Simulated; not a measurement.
# Is ThTe (Pm-3m) stable when the ions move?, part 2 of 2

Wanted: self-consistent phonon frequencies, thermal pressure and a stability verdict for ThTe.

DFT PBE, scalar-relativistic, plane waves, norm-conserving pseudopotentials (unnamed code's own file for Th).

So far. Step 4 (Single point at the given cell, occupations …): The static pressure at this volume is 1.1 GPa, so this functional's own equilibrium cell is larger.

**5. Sampling the crystal at temperature (continued)**

0 K; each column in its own order of rank; one wavevector of each set of like ones; translations left out; no LO-TO term. Modes at 0K, by row:

```
 q1   q2   q3  rank  harmonic (cm⁻¹)  gaussian (cm⁻¹)  gaussian error (cm⁻¹)  hessian (cm⁻¹)  hessian error (cm⁻¹)  path integral (cm⁻¹)  path integral error (cm⁻¹)
  0    0    0     1            118.5            119.2                      0             119                     0                   119                         0.2
  0    0    0     2            118.5            119.2                      0             119                     0                   119                         0.2
  0    0    0     3            118.5            119.2                      0             119                     0                   119                         0.2
  0    0  0.5     1             75.6             75.9                      0            75.6                     0                  75.6                         0.1
  0    0  0.5     2             75.6             75.9                      0            75.6                     0                  75.6                         0.1
  0    0  0.5     3            103.3            103.7                      0           103.5                     0                 103.5                         0.1
  0    0  0.5     4            103.3            103.7                      0           103.5                     0                 103.5                         0.1
  0    0  0.5     5            113.7              114                      0           113.9                     0                 113.8                         0.1
  0    0  0.5     6            124.8            125.3                      0           125.1                     0                 125.1                         0.1
  0  0.5  0.5     1             87.1               87                      0              87                     0                    87                           0
  0  0.5  0.5     2             87.1               87                      0              87                     0                    87                           0
  0  0.5  0.5     3             88.1             88.2                      0            88.1                     0                  88.1                         0.1
  0  0.5  0.5     4            100.3            100.7                      0           100.6                     0                 100.5                         0.1
  0  0.5  0.5     5            126.4            127.3                      0           127.1                     0                 127.1                         0.1
  0  0.5  0.5     6            126.4            127.3                      0           127.1                     0                 127.1                         0.1
0.5  0.5  0.5     1            105.5            105.8                      0           105.7                     0                 105.7                         0.1
0.5  0.5  0.5     2            105.5            105.8                      0           105.7                     0                 105.7                         0.1
0.5  0.5  0.5     3            105.5            105.8                      0           105.7                     0                 105.7                         0.1
0.5  0.5  0.5     4            124.1            124.6                      0           124.5                     0                 124.5                         0.1
0.5  0.5  0.5     5            124.1            124.6                      0           124.5                     0                 124.5                         0.1
0.5  0.5  0.5     6            124.1            124.6                      0           124.5                     0                 124.5                         0.1
```

100 K; each column in its own order of rank; one wavevector of each set of like ones; translations left out; no LO-TO term. Modes at 100K, by row:

```
 q1   q2   q3  rank  harmonic (cm⁻¹)  gaussian (cm⁻¹)  gaussian error (cm⁻¹)  hessian (cm⁻¹)  hessian error (cm⁻¹)  path integral (cm⁻¹)  path integral error (cm⁻¹)
  0    0    0     1            118.5            119.6                      0             119                     0                   119                         0.1
  0    0    0     2            118.5            119.6                      0             119                     0                   119                         0.1
  0    0    0     3            118.5            119.6                      0             119                     0                   119                         0.1
  0    0  0.5     1             75.6               76                      0            75.4                     0                  75.4                           0
  0    0  0.5     2             75.6               76                      0            75.4                     0                  75.4                           0
  0    0  0.5     3            103.3            103.9                      0           103.2                     0                 103.2                         0.1
  0    0  0.5     4            103.3            103.9                      0           103.2                     0                 103.2                         0.1
  0    0  0.5     5            113.7            114.1                    0.1           113.8                   0.1                 113.8                         0.1
  0    0  0.5     6            124.8            125.5                    0.1             125                   0.1                 125.1                         0.1
  0  0.5  0.5     1             87.1               87                      0              87                     0                    87                           0
  0  0.5  0.5     2             87.1               87                      0              87                     0                    87                           0
  0  0.5  0.5     3             88.1             88.3                      0            87.8                     0                  87.9                         0.1
  0  0.5  0.5     4            100.3              101                      0           100.5                     0                 100.5                         0.1
  0  0.5  0.5     5            126.4            127.8                      0           127.3                     0                 127.3                         0.1
  0  0.5  0.5     6            126.4            127.8                      0           127.3                     0                 127.3                         0.1
0.5  0.5  0.5     1            105.5              106                      0           105.7                     0                 105.6                         0.1
0.5  0.5  0.5     2            105.5              106                      0           105.7                     0                 105.6                         0.1
0.5  0.5  0.5     3            105.5              106                      0           105.7                     0                 105.6                         0.1
0.5  0.5  0.5     4            124.1            124.9                      0           124.3                     0                 124.3                         0.1
0.5  0.5  0.5     5            124.1            124.9                      0           124.3                     0                 124.3                         0.1
0.5  0.5  0.5     6            124.1            124.9                      0           124.3                     0                 124.3                         0.1
```

300 K; each column in its own order of rank; one wavevector of each set of like ones; translations left out; no LO-TO term. Modes at 300K, by row:

```
 q1   q2   q3  rank  harmonic (cm⁻¹)  gaussian (cm⁻¹)  gaussian error (cm⁻¹)  hessian (cm⁻¹)  hessian error (cm⁻¹)  path integral (cm⁻¹)  path integral error (cm⁻¹)
  0    0    0     1            118.5            121.3                      0           119.7                     0                 119.6                         0.2
  0    0    0     2            118.5            121.3                      0           119.7                     0                 119.6                         0.2
  0    0    0     3            118.5            121.3                      0           119.7                     0                 119.6                         0.2
  0    0  0.5     1             75.6             76.5                      0            74.8                   0.1                  74.7                         0.1
  0    0  0.5     2             75.6             76.5                      0            74.8                   0.1                  74.7                         0.1
  0    0  0.5     3            103.3            104.9                    0.1             103                   0.1                 102.9                         0.1
  0    0  0.5     4            103.3            104.9                    0.1             103                   0.1                 102.9                         0.1
  0    0  0.5     5            113.7            114.8                    0.2             114                   0.2                 113.9                         0.2
  0    0  0.5     6            124.8            126.8                    0.1           125.3                   0.1                   125                         0.2
  0  0.5  0.5     1             87.1             86.8                      0            86.8                     0                  86.8                           0
  0  0.5  0.5     2             87.1             86.8                      0            86.8                     0                  86.8                           0
  0  0.5  0.5     3             88.1             88.4                    0.1            87.1                   0.1                  86.9                         0.2
  0  0.5  0.5     4            100.3              102                      0           100.7                     0                 100.7                         0.2
  0  0.5  0.5     5            126.4            129.8                      0           128.4                     0                 128.2                         0.2
  0  0.5  0.5     6            126.4            129.8                      0           128.4                     0                 128.2                         0.2
0.5  0.5  0.5     1            105.5            106.9                    0.1           105.9                   0.1                 105.7                         0.2
0.5  0.5  0.5     2            105.5            106.9                    0.1           105.9                   0.1                 105.7                         0.2
0.5  0.5  0.5     3            105.5            106.9                    0.1           105.9                   0.1                 105.7                         0.2
0.5  0.5  0.5     4            124.1              126                    0.1           124.4                   0.1                 124.2                         0.1
0.5  0.5  0.5     5            124.1              126                    0.1           124.4                   0.1                 124.2                         0.1
0.5  0.5  0.5     6            124.1              126                    0.1           124.4                   0.1                 124.2                         0.1
```

800 K; each column in its own order of rank; one wavevector of each set of like ones; translations left out; no LO-TO term. Modes at 800K, by row:

```
 q1   q2   q3  rank  harmonic (cm⁻¹)  gaussian (cm⁻¹)  gaussian error (cm⁻¹)  hessian (cm⁻¹)  hessian error (cm⁻¹)  path integral (cm⁻¹)  path integral error (cm⁻¹)
  0    0    0     1            118.5              125                    0.2             121                   0.2                 120.8                         0.3
  0    0    0     2            118.5              125                    0.2             121                   0.2                 120.8                         0.3
  0    0    0     3            118.5              125                    0.2             121                   0.2                 120.8                         0.3
  0    0  0.5     1             75.6               78                    0.1            73.8                   0.2                  73.6                         0.2
  0    0  0.5     2             75.6               78                    0.1            73.8                   0.2                  73.6                         0.2
  0    0  0.5     3            103.3            107.2                    0.1           102.5                   0.1                 102.5                         0.3
  0    0  0.5     4            103.3            107.2                    0.1           102.5                   0.1                 102.5                         0.3
  0    0  0.5     5            113.7              116                    0.2           114.1                   0.2                   114                         0.2
  0    0  0.5     6            124.8            129.6                    0.1             126                   0.1                 125.9                         0.2
  0  0.5  0.5     1             87.1             86.4                    0.2            85.6                   0.2                  85.4                         0.2
  0  0.5  0.5     2             87.1             86.4                    0.2            86.4                   0.2                  86.3                         0.2
  0  0.5  0.5     3             88.1             88.7                    0.2            86.4                   0.2                  86.3                         0.2
  0  0.5  0.5     4            100.3            104.6                    0.3           101.1                   0.4                   101                         0.4
  0  0.5  0.5     5            126.4            134.5                    0.1           131.2                   0.1                 131.2                         0.2
  0  0.5  0.5     6            126.4            134.5                    0.1           131.2                   0.1                 131.2                         0.2
0.5  0.5  0.5     1            105.5            108.9                    0.4           106.3                   0.4                 106.3                         0.5
0.5  0.5  0.5     2            105.5            108.9                    0.4           106.3                   0.4                 106.3                         0.5
0.5  0.5  0.5     3            105.5            108.9                    0.4           106.3                   0.4                 106.3                         0.5
0.5  0.5  0.5     4            124.1            128.7                    0.3           124.7                   0.4                 124.2                         0.4
0.5  0.5  0.5     5            124.1            128.7                    0.3           124.7                   0.4                 124.2                         0.4
0.5  0.5  0.5     6            124.1            128.7                    0.3           124.7                   0.4                 124.2                         0.4
```

By temperature, by row:

```
T (K)  verdict  pressure (GPa)  error (GPa)  vibrational free energy (eV/cell)  entropy (J/mol-cell/K)  free energy beyond the Gaussian (eV/cell)  mean-square displacement of the first Th, sum over three axes, rings (Å²)  rings doubtful
    0   stable           1.123        0.004                             0.0372                       0                                   -1.20e-5                                                                    0.00217           false
  100   stable           1.239       0.0085                            0.02197                   37.25                                   -8.28e-5                                                                   0.003835           false
  300   stable           1.759        0.011                             -0.116                   87.89                                   -5.91e-4                                                                    0.01032           false
  800   stable           3.056        0.017                            -0.7147                   135.5                                   -0.00405                                                                    0.02775           false
```

Table of lowest frequency on the supercell's wavevectors (translations apart) by temperature:

```
temperature (K)  harmonic (cm⁻¹)  gaussian (cm⁻¹)  hessian (cm⁻¹)  path integral (cm⁻¹)
              0             75.6             75.9            75.6                  75.6
            100             75.6             76.0            75.4                  75.4
            300             75.6             76.5            74.8                  74.7
            800             75.6             78.0            73.8                  73.6
```

Free-energy Hessian at 800 K, interpolated by phonopy, no LO-TO term. The phonon branches at the labelled points (cm⁻¹):

```
    point  branch 1  branch 2  branch 3  branch 4  branch 5  branch 6
        Γ         0         0         0       121       121       121
  halfway        47        47        75       115       115       127
        X        74        74       102       102       114       126
  halfway        80        82        94       102       124       127
        M        86        86        86       101       131       131
  halfway        62        66        91       110       113       129
        Γ         0         0         0       121       121       121
  halfway        78        78        92       112       123       123
        R       106       106       106       125       125       125
  halfway        85        93        93       112       124       128
        X        74        74       102       102       114       126
jump to M        86        86        86       101       131       131
  halfway        96        96        96       114       129       129
        R       106       106       106       125       125       125
```

The phonon branches as a text plot (rows in cm⁻¹):

```
    128 |   *******************              *   ***************
    123 |***       **     *    ***********************         **
    118 | **     **        *  **** ***            **  ***     *
    112 |   ** **           ***       ****          *    *   *
    107 |     **           *                 ****    ***   **   *
    101 |     * ***********                ***   ***    ***   **
     96 |          **      *               **    *******     *
     90 |    *       *  *** **          ***       **       **
     85 |           ******            **            **    *
     79 |         ***     *             **           ***
     74 |   *  ****        *  *                         **
     68 |                   **
     63 |     *             **       ***
     57 |  * *
     52 |                     **
     46 |   *                 *      *
     41 | *
     36 |  *                   *
     30 |                          **
     25 | *                     ** **
     19 |*                      **
     14 |*
      8 |
      3 |                         *
         Γ      X      M          Γ            R        X|M     R
```

On this path the spectrum ends at 131 cm⁻¹ (at M). No branch goes imaginary on this path.

**6. Summary of results**

| Quantity | Value |
| --- | --- |
| 0 K | stable; softest mode 75.6 cm⁻¹ (harmonic 75.6); pressure 1.12 GPa |
| 100 K | stable; softest mode 75.4 cm⁻¹ (harmonic 75.6); pressure 1.24 GPa |
| 300 K | stable; softest mode 74.8 cm⁻¹ (harmonic 75.6); pressure 1.76 GPa |
| 800 K | stable; softest mode 73.8 cm⁻¹ (harmonic 75.6); pressure 3.06 GPa |

At fixed cell ThTe is judged stable at 0 K, stable at 100 K, stable at 300 K and stable at 800 K. The crystal is harmonically stable on these wavevectors; at fixed cell its lowest frequency is 75.6 cm⁻¹ in the harmonic picture and 73.8 cm⁻¹ from the free energy at 800 K. The free-energy curvature lies below the Gaussian's frequency because the cubic (bubble) term lowers it; of these two only the curvature can turn negative. At 800 K the largest relative shift among harmonically stable modes above 20 cm⁻¹ that exceeds three times its error is at q = (0, 0.5, 0.5): 126 cm⁻¹ becomes 131 ± 0.1 cm⁻¹, matching modes by rank. The pressure column includes 0.90 GPa of the lattice at rest on the supercell's coarser k-mesh; in the Gaussian the ions' motion adds +2.15 GPa at 800 K, from the supercell's own modes alone. The path-integral figures under 0 K were sampled at 3.3 K. The cell is held fixed, the 16-atom supercell samples only its own wavevectors, and linewidths are not included; the verdicts are statistical. The series or run stands on the volume of the database entry, not on this functional's own equilibrium cell.

Measured cost of this study's runs, whether or not they are used above (PBE, ThTe, cutoff 1120 eV), all on 1 × NVIDIA GB200 (shared by up to 2 runs) with 18 threads of Arm Neoverse V2, shared host:

| run | atoms | k-mesh | supercell | runs | wall time |
| --- | --- | --- | --- | --- | --- |
| SCF | 2 | 6×6×6 | – | 1 | 0.82 s |
| SCF | 2 | 12×12×12 | – | 2 | 1.1 s each |
| finite-displacement phonons, self-consistent phonons and interpolated qmesh | 2 in the unit cell | 10×10×10 | 2×2×2 | 1 | 7.2 min |

[Logs are printed without paths, hosts, clocks, repeated set-up lines and the standing remarks that a program may print on its own settings, such as how far it seeks lower states.]

[Hosts, paths, dates, database ids (printed as entryN), source tags and the programs' standing remarks are cut or masked in the printed files.]

[A step with changed settings may run another functional than the one named; its input shows which.]
